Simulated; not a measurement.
# LaNbO4 (C2/c): the host for defect calculations, part 2 of 3

Aim: the runs on the perfect crystal LaNbO4 (C2/c) that a defect calculation needs first.

Plane-wave PAW DFT, LDA; single point of the host's primitive cell on a dense mesh (the session's first sound run).

So far: Starting point; Primitive cell on a dense mesh; Self-consistent run.

**4. Defect free supercell relaxed from its symmetric sites**

This cell, the one that will hold the defects, is built from the relaxed host. Its coarser k-points can move the atoms a little, so it is relaxed from the symmetric sites, as the reference for the test of stability.

This step: plane-wave PAW DFT, LDA; relaxation of the defect-free supercell from its symmetric sites.

pristine.symmetric/input.yaml reads:

```yaml
crystal:
  lattice:
    - [-3.2996858865, 11.2667531525, 3.8901159633]
    - [7.7159222025, 0.0, 7.9188378919]
    - [7.1576469877, 11.2667531525, 0.0693029827]
  atoms:
    - { symbol: La, position: [0.0592742016, 0.3453628992, 0.3092742016] }
    - { symbol: La, position: [0.0592742016, 0.3453628992, 0.8092742016] }
    - { symbol: La, position: [0.5592742016, 0.0953628992, 0.3092742016] }
    - { symbol: La, position: [0.5592742016, 0.0953628992, 0.8092742016] }
    - { symbol: La, position: [0.4407257984, 0.4046371008, 0.1907257984] }
    - { symbol: La, position: [0.4407257984, 0.4046371008, 0.6907257984] }
    - { symbol: La, position: [0.9407257984, 0.1546371008, 0.1907257984] }
    - { symbol: La, position: [0.9407257984, 0.1546371008, 0.6907257984] }
    - { symbol: Nb, position: [0.3259367355, 0.2120316322, 0.0759367355] }
    - { symbol: Nb, position: [0.3259367355, 0.2120316322, 0.5759367355] }
    - { symbol: Nb, position: [0.8259367355, 0.4620316322, 0.0759367355] }
    - { symbol: Nb, position: [0.8259367355, 0.4620316322, 0.5759367355] }
    - { symbol: Nb, position: [0.1740632645, 0.0379683678, 0.4240632645] }
    - { symbol: Nb, position: [0.1740632645, 0.0379683678, 0.9240632645] }
    - { symbol: Nb, position: [0.6740632645, 0.2879683678, 0.4240632645] }
    - { symbol: Nb, position: [0.6740632645, 0.2879683678, 0.9240632645] }
    - { symbol: O, position: [0.2517589676, 0.025113359, 0.2177623064] }
    - { symbol: O, position: [0.2517589676, 0.025113359, 0.7177623064] }
    - { symbol: O, position: [0.7517589676, 0.275113359, 0.2177623064] }
    - { symbol: O, position: [0.7517589676, 0.275113359, 0.7177623064] }
    - { symbol: O, position: [0.4677623064, 0.365126004, 0.0017589676] }
    - { symbol: O, position: [0.4677623064, 0.365126004, 0.5017589676] }
    - { symbol: O, position: [0.9677623064, 0.115126004, 0.0017589676] }
    - { symbol: O, position: [0.9677623064, 0.115126004, 0.5017589676] }
    - { symbol: O, position: [0.2482410324, 0.224886641, 0.2822376936] }
    - { symbol: O, position: [0.2482410324, 0.224886641, 0.7822376936] }
    - { symbol: O, position: [0.7482410324, 0.474886641, 0.2822376936] }
    - { symbol: O, position: [0.7482410324, 0.474886641, 0.7822376936] }
    - { symbol: O, position: [0.0322376936, 0.384873996, 0.4982410324] }
    - { symbol: O, position: [0.0322376936, 0.384873996, 0.9982410324] }
[... 60 atom lines left out ...]
    - { symbol: O, position: [0.609121994, 0.7764319224, 0.0964365199] }
    - { symbol: O, position: [0.609121994, 0.7764319224, 0.5964365199] }
    - { symbol: O, position: [0.3464365199, 0.9957888206, 0.359121994] }
    - { symbol: O, position: [0.3464365199, 0.9957888206, 0.859121994] }
    - { symbol: O, position: [0.8464365199, 0.7457888206, 0.359121994] }
    - { symbol: O, position: [0.8464365199, 0.7457888206, 0.859121994] }
basis:
  ecutwfc: 420
  xc_grid: 2
hamiltonian:
  xc: lda
kpoints:
  mp_grid: { grid: [1, 1, 1] }
scf:
  occupations: { method: fermi_dirac, width: 0.01 }
  max_iter: 80
output:
  forces: true
relax:
  f_tol: 0.01
  max_steps: 60
  escape_saddle: false
checkpoint:
  write: "../pristine.symmetric.run"
  compress: false
  write_wavefunctions: false
  write_every: 100000
```

On the command line:

```sh
$ dft run input.yaml --threads 4 --pin off --max-ram 7536MiB --backend cpu --events-out ev --progress --plain --runs-dir out
```

Numbers of over 12 decimals in the logs are rounded to 6 here.

What it wrote:

```text
[... repeated set-up lines and file paths are left out, and long positions are rounded to six places ...]
[...]
Crystal: 96 atoms, lattice volume = 1265.155 Å³
Basis set: ecut = 420 eV, 24725 PW (Γ), exchange–correlation on 180×150×180 points (8 copies of the dense FFT grid, shifted against one another)
Bands: 480, of which v1, the nominal top of the filled ones, is band 384 counted from 1 (383 counted from 0)
Symmetry: 16 space group operations
[...]
k-points: 1
[...]
SCF iter   1: F=—  HF=-203984.870437 eV  |F-HF|=—  |Δ(HF+E_count)|=         —  Δρ=1.76e-2  dr2=3.59e0  ethr=1.77e-3  ⟨swp⟩=7.0  Hψ=1797  notcnv=0  defer=56
[...]
SCF iter   8: F=-203984.052216 eV  HF=-203984.052215 eV  |F-HF|=2.83e-8  |Δ(HF+E_count)|=   1.23e-6  Δρ=3.14e-6  dr2=1.61e-7  ethr=3.26e-10  ⟨swp⟩=4.0  Hψ=1253  notcnv=0
SCF 1 converged in 8 iterations: F = -203984.052216 eV  dr2 = 1.61e-7
[...]
relax step   1: F+E_penalty+E_count = -203984.05221551 eV  Δ(F+E_penalty+E_count) = +0.000e0 eV  max|allowed force component| = 1.660e-2 eV/Å  Δτ_max = 0.0000 Å  (8 SCF iters, dr2 threshold 2.50e-6 eV, accepted)
[... the SCF cycles and remarks between the steps are left out from here to the last step ...]
relax step   2: F+E_penalty+E_count = -203984.05258648 eV  Δ(F+E_penalty+E_count) = -3.710e-4 eV  max|allowed force component| = 1.107e-2 eV/Å  Δτ_max = 0.0028 Å  (6 SCF iters, accepted)
SCF iter   1: F=—  HF=-203984.050977 eV  |F-HF|=—  |Δ(HF+E_count)|=         —  Δρ=1.07e-4  dr2=1.65e-4  ethr=2.14e-7  ⟨swp⟩=2.0  Hψ=848  notcnv=0  defer=90
[...]
SCF iter   6: F=-203984.052941 eV  HF=-203984.052941 eV  |F-HF|=4.37e-10  |Δ(HF+E_count)|=   2.06e-8  Δρ=5.98e-7  dr2=4.63e-9  ethr=1.30e-11  ⟨swp⟩=3.0  Hψ=1252  notcnv=0
SCF 3 converged in 6 iterations: F = -203984.052941 eV  dr2 = 4.63e-9
relax step   3: F+E_penalty+E_count = -203984.05294132 eV  Δ(F+E_penalty+E_count) = -3.548e-4 eV  max|allowed force component| = 4.165e-3 eV/Å  Δτ_max = 0.0011 Å  (6 SCF iters, accepted)
SCF converged after 6 iterations
Free energy (F): -203984.052941 eV
[...]
Internal energy: -203984.052941 eV  (E = F + TS)
E sigma→0 (E₀):  -203984.052941 eV
Fermi energy:    11.150129 eV
[...]
--- Forces (eV/Å), atoms counted from 1 ---
  atom   1  La     0.00010872     0.00159231     0.00052400
  atom   2  La     0.00010872     0.00159231     0.00052400
  atom   3  La     0.00010872     0.00159231     0.00052400
  atom   4  La     0.00010872     0.00159231     0.00052400
  atom   5  La    -0.00010872    -0.00159231    -0.00052400
  atom   6  La    -0.00010872    -0.00159231    -0.00052400
  atom   7  La    -0.00010872    -0.00159231    -0.00052400
  atom   8  La    -0.00010872    -0.00159231    -0.00052400
  atom   9  Nb    -0.00248496    -0.00330496    -0.00304639
  atom  10  Nb    -0.00248496    -0.00330496    -0.00304639
  atom  11  Nb    -0.00248496    -0.00330496    -0.00304639
  atom  12  Nb    -0.00248496    -0.00330496    -0.00304639
  atom  13  Nb     0.00248496     0.00330496     0.00304639
  atom  14  Nb     0.00248496     0.00330496     0.00304639
  atom  15  Nb     0.00248496     0.00330496     0.00304639
  atom  16  Nb     0.00248496     0.00330496     0.00304639
  atom  17  O     -0.00253793    -0.00416544     0.00224771
  atom  18  O     -0.00253793    -0.00416544     0.00224771
  atom  19  O     -0.00253793    -0.00416544     0.00224771
  atom  20  O     -0.00253793    -0.00416544     0.00224771
  atom  21  O      0.00124715    -0.00152576     0.00052974
  atom  22  O      0.00124715    -0.00152576     0.00052974
  atom  23  O      0.00124715    -0.00152576     0.00052974
  atom  24  O      0.00124715    -0.00152576     0.00052974
  atom  25  O      0.00253793     0.00416544    -0.00224771
  atom  26  O      0.00253793     0.00416544    -0.00224771
  atom  27  O      0.00253793     0.00416544    -0.00224771
  atom  28  O      0.00253793     0.00416544    -0.00224771
  atom  29  O     -0.00124715     0.00152576    -0.00052974
  atom  30  O     -0.00124715     0.00152576    -0.00052974
  atom  31  O     -0.00124715     0.00152576    -0.00052974
  atom  32  O     -0.00124715     0.00152576    -0.00052974
  atom  33  O      0.00177918     0.00135982    -0.00182693
  atom  34  O      0.00177918     0.00135982    -0.00182693
  atom  35  O      0.00177918     0.00135982    -0.00182693
  atom  36  O      0.00177918     0.00135982    -0.00182693
  atom  37  O     -0.00057081     0.00121835     0.00228655
  atom  38  O     -0.00057081     0.00121835     0.00228655
  atom  39  O     -0.00057081     0.00121835     0.00228655
  atom  40  O     -0.00057081     0.00121835     0.00228655
[...]
atom  85  O     -0.00057081     0.00121835     0.00228655
  atom  86  O     -0.00057081     0.00121835     0.00228655
  atom  87  O     -0.00057081     0.00121835     0.00228655
  atom  88  O     -0.00057081     0.00121835     0.00228655
  atom  89  O     -0.00177918    -0.00135982     0.00182693
  atom  90  O     -0.00177918    -0.00135982     0.00182693
  atom  91  O     -0.00177918    -0.00135982     0.00182693
  atom  92  O     -0.00177918    -0.00135982     0.00182693
  atom  93  O      0.00057081    -0.00121835    -0.00228655
  atom  94  O      0.00057081    -0.00121835    -0.00228655
  atom  95  O      0.00057081    -0.00121835    -0.00228655
  atom  96  O      0.00057081    -0.00121835    -0.00228655
  max |Σ_I F_I| component: 6.72e-18 eV/Å
--- Relaxed structure (3 steps of the walk, 3 accepted, 0 SCFs on fresh bases) ---
  F+E_penalty+E_count = -203984.05294132 eV   max|allowed force component| = 4.165e-3 eV/Å
  atoms:
    - { symbol: La, position: [0.059329, 0.345325, 0.309316] }
    - { symbol: La, position: [0.059329, 0.345325, 0.809316] }
    - { symbol: La, position: [0.559329, 0.095325, 0.309316] }
    - { symbol: La, position: [0.559329, 0.095325, 0.809316] }
    - { symbol: La, position: [0.440671, 0.404675, 0.190684] }
    - { symbol: La, position: [0.440671, 0.404675, 0.690684] }
    - { symbol: La, position: [0.940671, 0.154675, 0.190684] }
    - { symbol: La, position: [0.940671, 0.154675, 0.690684] }
    - { symbol: Nb, position: [0.325944, 0.212040, 0.075875] }
    - { symbol: Nb, position: [0.325944, 0.212040, 0.575875] }
    - { symbol: Nb, position: [0.825944, 0.462040, 0.075875] }
    - { symbol: Nb, position: [0.825944, 0.462040, 0.575875] }
    - { symbol: Nb, position: [0.174056, 0.037960, 0.424125] }
    - { symbol: Nb, position: [0.174056, 0.037960, 0.924125] }
    - { symbol: Nb, position: [0.674056, 0.287960, 0.424125] }
    - { symbol: Nb, position: [0.674056, 0.287960, 0.924125] }
    - { symbol: O, position: [0.251740, 0.025164, 0.217735] }
    - { symbol: O, position: [0.251740, 0.025164, 0.717735] }
    - { symbol: O, position: [0.751740, 0.275164, 0.217735] }
    - { symbol: O, position: [0.751740, 0.275164, 0.717735] }
    - { symbol: O, position: [0.467751, 0.365103, 0.001791] }
    - { symbol: O, position: [0.467751, 0.365103, 0.501791] }
    - { symbol: O, position: [0.967751, 0.115103, 0.001791] }
    - { symbol: O, position: [0.967751, 0.115103, 0.501791] }
    - { symbol: O, position: [0.248260, 0.224836, 0.282265] }
    - { symbol: O, position: [0.248260, 0.224836, 0.782265] }
    - { symbol: O, position: [0.748260, 0.474836, 0.282265] }
    - { symbol: O, position: [0.748260, 0.474836, 0.782265] }
    - { symbol: O, position: [0.032249, 0.384897, 0.498209] }
    - { symbol: O, position: [0.032249, 0.384897, 0.998209] }
    - { symbol: O, position: [0.532249, 0.134897, 0.498209] }
    - { symbol: O, position: [0.532249, 0.134897, 0.998209] }
    - { symbol: O, position: [0.391026, 0.223503, 0.403494] }
    - { symbol: O, position: [0.391026, 0.223503, 0.903494] }
    - { symbol: O, position: [0.891026, 0.473503, 0.403494] }
    - { symbol: O, position: [0.891026, 0.473503, 0.903494] }
    - { symbol: O, position: [0.153527, 0.254174, 0.141045] }
    - { symbol: O, position: [0.153527, 0.254174, 0.641045] }
    - { symbol: O, position: [0.653527, 0.004174, 0.141045] }
    - { symbol: O, position: [0.653527, 0.004174, 0.641045] }
    - { symbol: O, position: [0.108974, 0.026497, 0.096506] }
    - { symbol: O, position: [0.108974, 0.026497, 0.596506] }
    - { symbol: O, position: [0.608974, 0.276497, 0.096506] }
    - { symbol: O, position: [0.608974, 0.276497, 0.596506] }
    - { symbol: O, position: [0.346473, 0.495826, 0.358955] }
    - { symbol: O, position: [0.346473, 0.495826, 0.858955] }
    - { symbol: O, position: [0.846473, 0.245826, 0.358955] }
    - { symbol: O, position: [0.846473, 0.245826, 0.858955] }
    - { symbol: La, position: [0.059329, 0.845325, 0.309316] }
    - { symbol: La, position: [0.059329, 0.845325, 0.809316] }
    - { symbol: La, position: [0.559329, 0.595325, 0.309316] }
    - { symbol: La, position: [0.559329, 0.595325, 0.809316] }
    - { symbol: La, position: [0.440671, 0.904675, 0.190684] }
    - { symbol: La, position: [0.440671, 0.904675, 0.690684] }
    - { symbol: La, position: [0.940671, 0.654675, 0.190684] }
    - { symbol: La, position: [0.940671, 0.654675, 0.690684] }
    - { symbol: Nb, position: [0.325944, 0.712040, 0.075875] }
    - { symbol: Nb, position: [0.325944, 0.712040, 0.575875] }
    - { symbol: Nb, position: [0.825944, 0.962040, 0.075875] }
    - { symbol: Nb, position: [0.825944, 0.962040, 0.575875] }
    - { symbol: Nb, position: [0.174056, 0.537960, 0.424125] }
    - { symbol: Nb, position: [0.174056, 0.537960, 0.924125] }
    - { symbol: Nb, position: [0.674056, 0.787960, 0.424125] }
    - { symbol: Nb, position: [0.674056, 0.787960, 0.924125] }
    - { symbol: O, position: [0.251740, 0.525164, 0.217735] }
    - { symbol: O, position: [0.251740, 0.525164, 0.717735] }
    - { symbol: O, position: [0.751740, 0.775164, 0.217735] }
    - { symbol: O, position: [0.751740, 0.775164, 0.717735] }
    - { symbol: O, position: [0.467751, 0.865103, 0.001791] }
    - { symbol: O, position: [0.467751, 0.865103, 0.501791] }
    - { symbol: O, position: [0.967751, 0.615103, 0.001791] }
    - { symbol: O, position: [0.967751, 0.615103, 0.501791] }
[...]
- { symbol: O, position: [0.153527, 0.754174, 0.141045] }
    - { symbol: O, position: [0.153527, 0.754174, 0.641045] }
    - { symbol: O, position: [0.653527, 0.504174, 0.141045] }
    - { symbol: O, position: [0.653527, 0.504174, 0.641045] }
    - { symbol: O, position: [0.108974, 0.526497, 0.096506] }
    - { symbol: O, position: [0.108974, 0.526497, 0.596506] }
    - { symbol: O, position: [0.608974, 0.776497, 0.096506] }
    - { symbol: O, position: [0.608974, 0.776497, 0.596506] }
    - { symbol: O, position: [0.346473, 0.995826, 0.358955] }
    - { symbol: O, position: [0.346473, 0.995826, 0.858955] }
    - { symbol: O, position: [0.846473, 0.745826, 0.358955] }
    - { symbol: O, position: [0.846473, 0.745826, 0.858955] }
```

It took 18 s on 4 threads of Intel Xeon Platinum 8488C (Sapphire Rapids), shared host; peak memory 2 GiB; 65 s of CPU time.

Hardly anything moved in the relaxation; the energy changed by under 0.2 meV an atom.

[end of part 2 of 3]

[Logs are printed without paths, hosts, clocks, repeated set-up lines and the standing remarks that a program may print on its own settings, such as how far it seeks lower states.]

[Hosts, paths, dates, database ids (printed as entryN), source tags and the programs' standing remarks are cut or masked in the printed files.]

[Runs of the host that timed out are not shown.]

[For some hosts the program warned that the k-mesh of the response run may be too coarse for force constants and the static dielectric constant; such warnings are not always shown.]
